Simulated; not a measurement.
# Screening in GaSe (P6_3/mmc), part 2 of 2

Wanted: ε∞ of GaSe (P6_3/mmc) from perturbation theory, a sum over states and the RPA step of G0W0, with cost.

Linear response on PBE, plane waves, PAW. Known limits of the many-body steps: not at the basis limit; no spin-orbit coupling; coarse k mesh.

So far. Step 2 (Response to a homogeneous field): One over ε∞ averages 0.13, well under the quarter of exact exchange in PBE0, which by this rule of thumb may open the gap too far. Step 3 (Independent-particle spectrum): The sum gives ε∞ = 8.93 and 9.19 without local fields.

The database entry behind the starting cell differs from later determinations by our own check (a about 0.4 % short), so it need not match the best structure at ambient conditions.

### 3. Independent-particle spectrum (continued)

Level of this step: independent-particle optics on PBE, plane waves, PAW.

Independent particles, no local fields, Gaussian width 0.2 eV. The ε₁ by photon energy:

| photon energy (eV) | xx=yy | zz |
| --- | --- | --- |
| 0.0 | 8.88 | 9.15 |
| 0.5 | 8.99 | 9.35 |
| 1.0 | 9.32 | 10.3 |
| 1.5 | 9.96 | 10.2 |
| 2.0 | 11.2 | 10.8 |
| 2.5 | 13.0 | 13.0 |
| 3.0 | 15.2 | 16.6 |
| 3.5 | 17.9 | 11.3 |
| 4.0 | 18.2 | 2.09 |
| 4.5 | -0.500 | -0.348 |
| 5.0 | -4.01 | 3.40 |
| 5.5 | -2.12 | 3.83 |
| 6.0 | -0.684 | 0.584 |
| 6.5 | -1.92 | -1.99 |
| 7.0 | -5.49 | -4.10 |
| 7.5 | -4.12 | -3.85 |
| 8.0 | -3.45 | -2.09 |
| 8.5 | -2.77 | -0.964 |
| 9.0 | -2.01 | -0.543 |
| 9.5 | -2.23 | -1.39 |
| 10.0 | -1.66 | -1.58 |
| 10.5 | -1.57 | -1.66 |
| 11.0 | -1.42 | -1.05 |
| 11.5 | -1.34 | -1.16 |
| 12.0 | -1.03 | -1.02 |
| 12.5 | -0.851 | -0.865 |
| 13.0 | -0.697 | -0.660 |
| 13.5 | -0.544 | -0.668 |
| 14.0 | -0.387 | -0.428 |
| 14.5 | -0.242 | -0.384 |
| 15.0 | -0.176 | -0.270 |
| 15.5 | -0.117 | -0.145 |
| 16.0 | -0.0178 | -0.0205 |
| 16.5 | 0.0761 | 0.0623 |
| 17.0 | 0.139 | 0.0965 |
| 17.5 | 0.126 | 0.0901 |
| 18.0 | 0.189 | 0.171 |
| 18.5 | 0.310 | 0.292 |
| 19.0 | 0.300 | 0.220 |
| 19.5 | 0.294 | 0.154 |
| 20.0 | 0.239 | 0.204 |
| 20.5 | 0.338 | 0.277 |
| 21.0 | 0.403 | 0.326 |
| 21.5 | 0.411 | 0.387 |
| 22.0 | 0.406 | 0.385 |
| 22.5 | 0.400 | 0.426 |
| 23.0 | 0.466 | 0.458 |
| 23.5 | 0.490 | 0.484 |
| 24.0 | 0.523 | 0.505 |
| 24.5 | 0.541 | 0.500 |
| 25.0 | 0.562 | 0.543 |

### 4. RPA screening from the G0W0 run

Now the one-shot GW correction: screening in the RPA, then the self-energy of the levels asked for.

This step: G0W0 on PBE, plane waves, PAW.

Input file input.yaml:

```yaml
crystal:
  lattice:
    - [3.742, 0.0, 0.0]
    - [-1.871, 3.240667061, 0.0]
    - [0.0, 0.0, 15.919]
  atoms:
    - { symbol: Ga, position: [0.3333333333, 0.6666666667, 0.1733547625] }
    - { symbol: Ga, position: [0.6666666667, 0.3333333333, 0.6733547625] }
    - { symbol: Ga, position: [0.3333333333, 0.6666666667, 0.3266452375] }
    - { symbol: Ga, position: [0.6666666667, 0.3333333333, 0.8266452375] }
    - { symbol: Se, position: [0.3333333333, 0.6666666667, 0.5987468673] }
    - { symbol: Se, position: [0.6666666667, 0.3333333333, 0.0987468673] }
    - { symbol: Se, position: [0.3333333333, 0.6666666667, 0.9012531327] }
    - { symbol: Se, position: [0.6666666667, 0.3333333333, 0.4012531327] }
kpoints:
  mp_grid: { grid: [6, 6, 2] }
hamiltonian:
  xc: pbe
scf:
  occupations: { method: fixed }
gw:
  n_empty_bands: 1058
  ecut_chi: 180.0
  qp_bands: [v2, c2]
  qp_kpoints: band_edges
  screening: { model: contour_deformation }
```

Run with:

```
$ dft run input.yaml --threads 3 --pin off --max-ram 64512MiB --backend cuda --events-out ev --progress --plain --runs-dir out --devices 1 --max-vram 24GiB  # rebuilt from the run's record
```

Numbers of over 12 decimals in the logs are rounded to 6 here.

Log:

```text
GPUs: using 1 of 1 available (devices: 1).
[...]
GPU FFT provider: cuFFT
GPU libraries: cuBLAS 13.8.2, cuFFT 12.4.0, cuSOLVER 12.3.4
Crystal: 8 atoms, lattice volume = 193.043 Å³
Basis set: ecut = 420 eV, 3797 PW (Γ)
Bands: 70, of which v1, the nominal top of the filled ones, is band 58 counted from 1 (57 counted from 0)
Symmetry: 24 space group operations
[...]
k-points: 14 of 72
[...]
2    60     10.0539    -7.8075    -4.0771   -11.9964  0.7844    10.1659    10.1657  root
[...]
13    57      5.5858   -16.7940     1.7008   -14.2543  0.7519     4.7277     4.7469  root
    13    58      5.5858   -16.7940     1.7008   -14.2543  0.7519     4.7277     4.7469  root
    13    59      9.2068    -7.0121    -3.5914   -10.5451  0.7881     9.1483     9.1483  root
    13    60      9.2068    -7.0121    -3.5914   -10.5451  0.7881     9.1483     9.1483  root
[key lines of the parts left out:]
SCF converged after 7 iterations
Free energy (F): -37012.950972 eV
Fermi energy:    7.559399 eV
```

It took 1.8 min on 1 × NVIDIA H100 80GB HBM3 (shared by 3 runs) with 3 threads of AMD EPYC 7R13 (Zen 3), shared host; peak memory 4.7 GiB.

This step gave:

| Property | Result |
| --- | --- |
| bands summed | 1116 |
| RPA ε∞ on this mesh (eigenvalues) | 7.751, 8.457, 8.457 |
| plane waves in the screening matrix | 1025 |
| G0W0 gap on the mesh | 1.921 eV |
| k of the valence top | 0, 0, 0 |
| k of the conduction bottom | 0, -0.5, 0 |
| starting gap on the mesh | 0.9918 eV |
| least direct G0W0 gap on the computed points | 1.947 eV |

The gap on the mesh goes from 0.99 eV to 1.92 eV, a correction of +0.93 eV, though a band edge has moved to another state.

Mean over the mesh in bins of 0.25 1/Å. Static inverse dielectric function, diagonal against length of q+G:

| length of q+G (Å⁻¹) | static inverse dielectric function, diagonal |
| --- | --- |
| 0.29 | 0.164 |
| 0.50 | 0.204 |
| 0.75 | 0.268 |
| 0.98 | 0.338 |
| 1.24 | 0.421 |
| 1.50 | 0.501 |
| 1.75 | 0.572 |
| 2.01 | 0.637 |
| 2.26 | 0.693 |
| 2.50 | 0.740 |
| 2.75 | 0.778 |
| 3.00 | 0.813 |
| 3.25 | 0.841 |
| 3.49 | 0.867 |
| 3.75 | 0.891 |
| 4.00 | 0.911 |
| 4.25 | 0.926 |
| 4.50 | 0.939 |
| 4.75 | 0.950 |
| 5.00 | 0.958 |
| 5.25 | 0.965 |
| 5.50 | 0.971 |
| 5.75 | 0.976 |
| 5.99 | 0.980 |
| 6.25 | 0.984 |
| 6.50 | 0.987 |
| 6.75 | 0.989 |

### 5. The values together

Times are wall times on 1 × NVIDIA H100 80GB HBM3 (shared by 3 runs) with 3 threads of AMD EPYC 7R13 (Zen 3), shared host, good to a factor of about two.

| method | mesh | ε∞, low | middle | high | mean | time |
| --- | --- | --- | --- | --- | --- | --- |
| perturbation theory (local fields and xc kernel) | 6×6×2 (response on 784 points) | 6.96 | 8.32 | 8.32 | 7.87 | 57 s |
| sum over states (no local fields) | 12×12×2 | 8.93 | 8.93 | 9.19 | 9.01 | 31 s |
| RPA with local fields, on the GW mesh | 6×6×2 | 7.75 | 8.46 | 8.46 | 8.22 | 1.8 min |

### 6. Summary of results

```
perturbation theory (local fields and xc kernel) : 6.96, 8.32, 8.32
sum over states (no local fields)                : 8.93, 8.93, 9.19
RPA with local fields, on the GW mesh            : 7.75, 8.46, 8.46
```

**Reading.** Mean Born effective charge: Ga1 1.78, Se5 -1.78 e. Distinct peaks of the ε₂ (xx=yy) stand at 4.3 and 6.5 eV; the one at 4.3 eV is strongest. Distinct peaks of the loss function (xx=yy) stand at 16.3 and 19.9 eV; the one at 16.3 eV is strongest. The sum without local fields gives 9.01 in the mean against 7.87 by perturbation theory; local fields lower ε∞ and the xc kernel gives part of it back, though the sum also carries the error of its own mesh. The RPA values on the 6×6×2 mesh average 1.04 times those of perturbation theory (means 8.22 and 7.87, which can hide unlike anisotropies). Without the xc kernel RPA should lie a little lower; it lies higher here. Perturbation theory sums its response on a denser mesh of its own, so the coarser sum of the GW run is the likely cause. PBE usually puts the gap too low, which tends to raise ε∞. Ions are clamped, so the lattice part of the static constant is not in these numbers.

[Paths, hosts, dates, memory and timing lines, banners, echoed tables and standing remarks are left out of the program output.]

[Logs are printed without paths, hosts, clocks, repeated set-up lines and the standing remarks that a program may print on its own settings, such as how far it seeks lower states.]

[Runs of the session that timed out or met a known fault of the program may be left out.]

[Cells called generated may have been cut or substituted from an entry of the Crystallography Open Database or the Materials Project.]

[Hosts, paths, dates, database ids (printed as entryN), source tags and the programs' standing remarks are cut or masked in the printed files.]
